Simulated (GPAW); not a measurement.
**SiO2 (Stishovite): what the settings do to the optical spectrum**

How far do the settings move the optical read-outs of SiO2 (Stishovite)?

Program: GPAW 26.7.0. Level of theory: DFT, PBE, plane-wave PAW (GPAW data sets), scalar-relativistic, RPA, optical limit. Results are calculated unless marked as measured.

**1. Starting point**

It takes space group P4_2/mnm (No. 136, tetragonal). Conventional cell: a = 4.177 Å, b = 4.177 Å, c = 2.665 Å, α = 90.00°, β = 90.00°, γ = 90.00°. Nearest to Si lie 6 O at 1.76 to 1.81 Å. Nearest to O lie 3 Si at 1.76 to 1.81 Å. Farther neighbours and most contacts between anions are not listed.

**2. Ground state**

First the ground state: is it a metal or has it a gap?

This step: DFT, PBE, plane-wave PAW (GPAW data sets), scalar-relativistic, ground state (GPAW 26.7.0).

gs.py

```python
from ase import Atoms
from ase.dft.bandgap import bandgap
from gpaw import GPAW, PW, FermiDirac

atoms = Atoms(['Si', 'Si', 'O', 'O', 'O', 'O'],
              cell=[[4.177300000000, 0.000000000000, 0.000000000000],
                    [0.000000000000, 4.177300000000, 0.000000000000],
                    [0.000000000000, 0.000000000000, 2.665200000000]],
              scaled_positions=[[0.500000000000, 0.500000000000, 0.500000000000],
                                [0.000000000000, 0.000000000000, 0.000000000000],
                                [0.805900000000, 0.194100000000, 0.500000000000],
                                [0.694100000000, 0.694100000000, 0.000000000000],
                                [0.194100000000, 0.805900000000, 0.500000000000],
                                [0.305900000000, 0.305900000000, 0.000000000000]],
              pbc=[True, True, True])
atoms.calc = GPAW(mode=PW(450), xc='PBE', kpts={'size': (6, 6, 8), 'gamma': True},
                  occupations=FermiDirac(0.05), maxiter=150, txt='gs.txt')
print('energy (eV)', atoms.get_potential_energy())
print('Fermi level (eV)', atoms.calc.get_fermi_level())
print('valence electrons', atoms.calc.get_number_of_electrons())
print('gap (eV)', bandgap(atoms.calc, output=None)[0])
print('direct gap (eV)', bandgap(atoms.calc, direct=True, output=None)[0])
atoms.calc.write('gs.gpw')
```

On the command line:

```sh
$ OMP_NUM_THREADS=1 python gs.py
```

Numbers of over 12 decimals in the logs are rounded to 6 here.

Log:

```text
__  _  _
 | _ |_)|_||  |
 |__||  | ||/\| - 26.7.0

Versions:
  Python: 3.12.14
  ASE:    3.29.0
  Numpy:  2.5.5
  Scipy:  1.18.1
  Libxc:  7.0.0

Input parameters:
  mode=PW(ecut=450.000000),
  kpts=MonkhorstPack(size=(6, 6, 8), gamma=True),
  maxiter=150,
  occupations=Occupations(name='fermi-dirac', width=0.05, fixmagmom=False),
  xc=XC(name='PBE')

Diagonalizing LCAO Hamiltonian
Converting LCAO to pw mode
[...]
|          8 |         3.395 |     2.000 |
|          9 |         3.650 |     2.000 |
[...]
|         22 |        23.172 |     0.000 |
|         23 |        23.172 |     0.000 |

Gap: 5.582 eV
Transition (v -> c):
  (s=0, k=0, n=15, [0.00, 0.00, 0.00]) -> (s=0, k=0, n=16, [0.00, 0.00, 0.00])
No difference between direct/indirect transitions

--- standard output ---
energy (eV) -43.120806355248
Fermi level (eV) 9.854226
valence electrons 32.0
gap (eV) 5.582410
direct gap (eV) 5.582410
[key lines of the parts left out:]
Converged in 9 steps
Free energy:     -43.120806
dipole moment: (-8.902724, -8.902724, -20.653332)  # |e|*Ang
```

Wall time 30 s (1 thread of Arm Neoverse V1, shared host); peak memory 0.17 GiB.

Read-outs, printed or worked out from the files:

| Property | Result |
| --- | --- |
| energy | -43.12 eV |
| Fermi energy | 9.854 eV |
| gap on the k-mesh | 5.582 eV |
| direct gap on the mesh | 5.582 eV |
| electrons | 32 |

There is a gap, 5.58 eV on this mesh (points off the mesh can give less), so no carriers' term is needed.

**3. Bands for the response**

At the fixed density, many empty bands are solved on the mesh of the response, since the spectrum sums over them.

This step: DFT, PBE, plane-wave PAW (GPAW data sets), scalar-relativistic, bands at fixed density (GPAW 26.7.0).

nscf.py

```python
from ase.dft.bandgap import bandgap
from gpaw import GPAW, FermiDirac

calc = GPAW('gs.gpw').fixed_density(kpts={'size': (6, 6, 10), 'gamma': True}, nbands=40, convergence={'bands': 34},
                                    occupations=FermiDirac(0.001), txt='nscf.txt')
print('gap (eV)', bandgap(calc, output=None)[0])
print('direct gap (eV)', bandgap(calc, direct=True, output=None)[0])
print('top band over the Fermi level (eV)', min(calc.get_eigenvalues(kpt=k)[33] for k in range(len(calc.get_ibz_k_points()))) - calc.get_fermi_level())
calc.write('full.gpw', mode='all')
```

On the command line:

```sh
$ OMP_NUM_THREADS=1 python nscf.py
```

Log:

```text
Diagonalizing LCAO Hamiltonian
Converting LCAO to pw mode
convergence criteria:
- Maximum integral of absolute [eigenst]ate change: 4e-08 eV^2 / valence electron
maximum number of iterations: 150

SCF iterations
|iter     |      energy | eigst |  dens |
|iter:   1||             | +2.74 |       |
|iter:   2||             | +1.43 |       |
|iter:   3||             | +0.37 |       |
[...]
|iter:  12||             | -6.37 |       |
|iter:  13||             | -6.89 |       |
|iter:  14||             | -7.44c|       |
SCF steps: 14
  __  _  _
 | _ |_)|_||  |
 |__||  | ||/\| - 26.7.0

Versions:
  Python: 3.12.14
  ASE:    3.29.0
  Numpy:  2.5.5
  Scipy:  1.18.1
  Libxc:  7.0.0

Input parameters:
  mode=PW(ecut=450.000000),
  convergence={'bands': 34},
  gpts=array([21, 21, 14]),
  kpts=MonkhorstPack(size=(6, 6, 10), gamma=True),
  maxiter=150,
  nbands=40,
  occupations=Occupations(name='fermi-dirac', width=0.001, fixmagmom=False),
  parallel={},
  xc=XC(name='PBE')

--- standard output ---
gap (eV) 5.582410
direct gap (eV) 5.582410
top band over the Fermi level (eV) 20.968831
```

It took 82 s on 1 thread; peak memory 0.22 GiB.

**4. Dielectric function, RPA**

Transitions between filled and empty bands, summed over the zone, give the optical response, so mesh, band count and broadening shape it.

The induced potential is part of this response.

This step: DFT, PBE, plane-wave PAW (GPAW data sets), scalar-relativistic, RPA, optical limit (GPAW 26.7.0).

df.py

```python
from gpaw.response.df import DielectricFunction

df = DielectricFunction('full.gpw', frequencies={'type': 'nonlinear', 'domega0': 0.03, 'omega2': 8},
                        ecut=30,
                        eta=0.1,
                        nbands=34,
                        txt='df.txt')
for direction in ['x', 'z']:
    df.get_dielectric_function(xc='RPA', direction=direction, filename=f'df_{direction}.csv')
```

On the command line:

```sh
$ OMP_NUM_THREADS=1 python df.py
```

Log:

```text
Using integrator: PointIntegrator
NonLinearFrequencyDescriptor(from 0.000 to 49.462 eV, 464 points)
Nonperiodic BCs:  [False False False]
Using integrator: PointIntegrator
NonLinearFrequencyDescriptor(from 0.000 to 49.462 eV, 464 points)
Nonperiodic BCs:  [False False False]

Calculating chi0 body with:
    Ground state adapter containing:
    Number of spins: 1
    Number of kpoints: 360
    Number of irreducible kpoints: 78
    Number of completely occupied states: 16
    Number of partially occupied states: 16

    Linear response parametrization:
    q_c: [0.0, 0.0, 0.0]
[...]
Calculating chi0 optical extensions with:
    Ground state adapter containing:
    Number of spins: 1
    Number of kpoints: 360
    Number of irreducible kpoints: 78
    Number of completely occupied states: 16
    Number of partially occupied states: 16

    Linear response parametrization:
    Number of frequency points: 464
    Planewave cutoff: 30.0
    Number of bands: 34
    Number of planewaves: 19
    Broadening (eta): 0.1
Integrating chi0 head and wings.

Symmetries of q_c:
    Direct symmetries (Uq -> q): 8
    Indirect symmetries (TUq -> q): 0
In total 8 allowed symmetries.

78 groups of equivalent kpoints. 78.333333% reduction.

Integral kind: spectral function wings
```

Run time: 10 s. Hardware: 1 thread; peak memory 0.21 GiB.

Read-outs, printed or worked out from the files:

| Item | Value |
| --- | --- |
| electronic dielectric constant ε∞, mean over x, y and z (by symmetry where fewer were run) | 3.299 |

The Im ε has structure finer than the step of the table below, so its rows give means over 1 eV, whole bins alone (the curve runs from 0 to 19.9 eV). Peaks (eV: height): E ∥ x 12.4: 5.14, 14.2: 5.93, 16.1: 6.26; E ∥ z 12.7: 8.54.

Sum at mesh points, not converged in k; values under the direct gap are tails of Lorentzian lines. The Im ε by photon energy; means over each step:

```csv
photon energy (eV),E ∥ x,E ∥ z
1,0.00266,0.00271
2,0.00561,0.00564
3,0.00924,0.00911
4,0.0144,0.0136
5,0.0235,0.0199
6,0.100,0.0308
7,0.450,0.0605
8,0.704,0.435
9,1.26,0.914
10,2.20,2.04
11,2.33,3.04
12,4.12,6.67
13,4.41,7.43
14,5.41,5.20
15,5.09,4.85
16,5.76,4.89
17,4.43,3.97
18,3.38,3.75
19,2.38,2.98
```

**5. Long-range kernel, α = 0.35 with scissors of 0.5 eV**

A model kernel that shifts strength to the edge, as excitons do.

This step: DFT, PBE, plane-wave PAW (GPAW data sets), scalar-relativistic, linear-response TDDFT with the long-range kernel, α = 0.35, optical limit (GPAW 26.7.0).

df.py

```python
from gpaw.response.df import DielectricFunction

df = DielectricFunction('full.gpw', frequencies={'type': 'nonlinear', 'domega0': 0.03, 'omega2': 8},
                        ecut=30,
                        eta=0.1,
                        nbands=34,
                        eshift=0.5,
                        txt='df.txt')
for direction in ['x']:
    df.get_dielectric_function(xc='LR0.35', direction=direction, filename=f'df_{direction}.csv')
```

On the command line:

```sh
$ OMP_NUM_THREADS=1 python df.py
```

Log:

```text
Using integrator: PointIntegrator
NonLinearFrequencyDescriptor(from 0.000 to 49.462 eV, 464 points)
Nonperiodic BCs:  [False False False]
Using integrator: PointIntegrator
NonLinearFrequencyDescriptor(from 0.000 to 49.462 eV, 464 points)
Nonperiodic BCs:  [False False False]

Calculating chi0 body with:
    Ground state adapter containing:
    Number of spins: 1
    Number of kpoints: 360
    Number of irreducible kpoints: 78
    Number of completely occupied states: 16
    Number of partially occupied states: 16

    Linear response parametrization:
    q_c: [0.0, 0.0, 0.0]
[...]
Calculating chi0 optical extensions with:
    Ground state adapter containing:
    Number of spins: 1
    Number of kpoints: 360
    Number of irreducible kpoints: 78
    Number of completely occupied states: 16
    Number of partially occupied states: 16

    Linear response parametrization:
    Number of frequency points: 464
    Planewave cutoff: 30.0
    Number of bands: 34
    Number of planewaves: 19
    Broadening (eta): 0.1
Integrating chi0 head and wings.

Symmetries of q_c:
    Direct symmetries (Uq -> q): 8
    Indirect symmetries (TUq -> q): 0
In total 8 allowed symmetries.

78 groups of equivalent kpoints. 78.333333% reduction.

Integral kind: spectral function wings
```

It took 11 s on 1 thread; peak memory 0.21 GiB.

This step gave:

| Quantity | Value |
| --- | --- |
| electronic dielectric constant ε∞ along x | 3.306 |

The Im ε has structure finer than the step of the table below, so its rows give means over 0.5 eV, whole bins alone (the curve runs from 0 to 19.9 eV). Peaks (eV: height): base run 12.42: 5.14, 14.22: 5.93, 16.13: 6.26; long-range kernel, α = 0.35 with scissors of 0.5 eV 10.52: 3.18, 12.92: 6.05, 14.40: 6.35, 16.54: 5.91.

The runs together. Table of Im ε by photon energy; means over each step:

```csv
photon energy (eV),base run,"long-range kernel, α = 0.35 with scissors of 0.5 eV"
0.5,0.00131,0.00131
1.0,0.00266,0.00265
1.5,0.00407,0.00405
2.0,0.00559,0.00555
2.5,0.00728,0.00720
3.0,0.00920,0.00906
3.5,0.0115,0.0112
4.0,0.0143,0.0138
4.5,0.0179,0.0170
5.0,0.0231,0.0213
5.5,0.0322,0.0274
6.0,0.0707,0.0383
6.5,0.219,0.0841
7.0,0.462,0.264
7.5,0.594,0.561
8.0,0.729,0.723
8.5,0.923,0.894
9.0,1.15,1.15
9.5,1.91,1.44
10.0,2.34,2.43
10.5,2.01,2.88
11.0,2.34,2.47
11.5,2.82,2.96
12.0,4.30,3.62
12.5,4.78,5.41
13.0,4.46,5.58
13.5,4.42,5.00
14.0,5.73,5.11
14.5,5.06,6.24
15.0,5.20,5.19
15.5,5.43,5.35
16.0,6.01,5.47
16.5,5.05,5.73
17.0,4.49,4.48
17.5,3.85,3.99
18.0,3.44,3.38
18.5,2.78,2.99
19.0,2.39,2.42
19.5,1.98,2.11
```

ε∞ along x goes from 3.25 to 3.31, at about the same cost with the bands' step included (this step alone took 11 s, against 10 s). Kernel and scissors change together here, so their effects are mixed. The two runs hold different numbers of directions, so their times don't compare closely.

**6. Scissors of 2 eV**

The gap is opened by hand; the transitions move up and the static response falls.

This step: DFT, PBE, plane-wave PAW (GPAW data sets), scalar-relativistic, RPA, optical limit (GPAW 26.7.0).

df.py

```python
from gpaw.response.df import DielectricFunction

df = DielectricFunction('full.gpw', frequencies={'type': 'nonlinear', 'domega0': 0.03, 'omega2': 8},
                        ecut=30,
                        eta=0.1,
                        nbands=34,
                        eshift=2,
                        txt='df.txt')
for direction in ['x']:
    df.get_dielectric_function(xc='RPA', direction=direction, filename=f'df_{direction}.csv')
```

On the command line:

```sh
$ OMP_NUM_THREADS=1 python df.py
```

Log:

```text
Using integrator: PointIntegrator
NonLinearFrequencyDescriptor(from 0.000 to 49.462 eV, 464 points)
Nonperiodic BCs:  [False False False]
Using integrator: PointIntegrator
NonLinearFrequencyDescriptor(from 0.000 to 49.462 eV, 464 points)
Nonperiodic BCs:  [False False False]

Calculating chi0 body with:
    Ground state adapter containing:
    Number of spins: 1
    Number of kpoints: 360
    Number of irreducible kpoints: 78
    Number of completely occupied states: 16
    Number of partially occupied states: 16

    Linear response parametrization:
    q_c: [0.0, 0.0, 0.0]
[...]
Calculating chi0 optical extensions with:
    Ground state adapter containing:
    Number of spins: 1
    Number of kpoints: 360
    Number of irreducible kpoints: 78
    Number of completely occupied states: 16
    Number of partially occupied states: 16

    Linear response parametrization:
    Number of frequency points: 464
    Planewave cutoff: 30.0
    Number of bands: 34
    Number of planewaves: 19
    Broadening (eta): 0.1
Integrating chi0 head and wings.

Symmetries of q_c:
    Direct symmetries (Uq -> q): 8
    Indirect symmetries (TUq -> q): 0
In total 8 allowed symmetries.

78 groups of equivalent kpoints. 78.333333% reduction.

Integral kind: spectral function wings
```

Run time: 10 s. Hardware: 1 thread; peak memory 0.21 GiB.

Numbers from this step:

- electronic dielectric constant ε∞ along x: 2.963

The Im ε has structure finer than the step of the table below, so its rows give means over 0.5 eV, whole bins alone (the curve runs from 0 to 19.9 eV). Peaks (eV: height): base run 12.42: 5.14, 14.22: 5.93, 16.13: 6.26; scissors of 2 eV 14.40: 5.11, 16.13: 5.91, 18.16: 6.25.

The runs together. Table of Im ε by photon energy; means over each step:

```csv
photon energy (eV),base run,scissors of 2 eV
0.5,0.00131,8.2e-4
1.0,0.00266,0.00165
1.5,0.00407,0.00252
2.0,0.00559,0.00342
2.5,0.00728,0.00438
3.0,0.00920,0.00543
3.5,0.0115,0.00658
4.0,0.0143,0.00787
4.5,0.0179,0.00936
5.0,0.0231,0.0111
5.5,0.0322,0.0132
6.0,0.0707,0.0159
6.5,0.219,0.0194
7.0,0.462,0.0245
7.5,0.594,0.0335
8.0,0.729,0.0724
8.5,0.923,0.220
9.0,1.15,0.463
9.5,1.91,0.593
10.0,2.34,0.732
10.5,2.01,0.924
11.0,2.34,1.14
11.5,2.82,1.91
12.0,4.30,2.34
12.5,4.78,2.01
13.0,4.46,2.34
13.5,4.42,2.82
14.0,5.73,4.30
14.5,5.06,4.78
15.0,5.20,4.45
15.5,5.43,4.43
16.0,6.01,5.72
16.5,5.05,5.07
17.0,4.49,5.20
17.5,3.85,5.44
18.0,3.44,6.01
18.5,2.78,5.06
19.0,2.39,4.49
19.5,1.98,3.86
```

ε∞ along x goes from 3.25 to 2.96, at about the same cost with the bands' step included (this step alone took 10 s, against 10 s). The two runs hold different numbers of directions, so their times don't compare closely.

[end of part 1 of 2]

[Machine, clock and banner lines and Python warnings are left out of the logs.]

[Logs are printed without paths, hosts, clocks, repeated set-up lines and the standing remarks that a program may print on its own settings, such as how far it seeks lower states.]

[Hosts, paths, dates, database ids (printed as entryN), source tags and the programs' standing remarks are cut or masked in the printed files.]
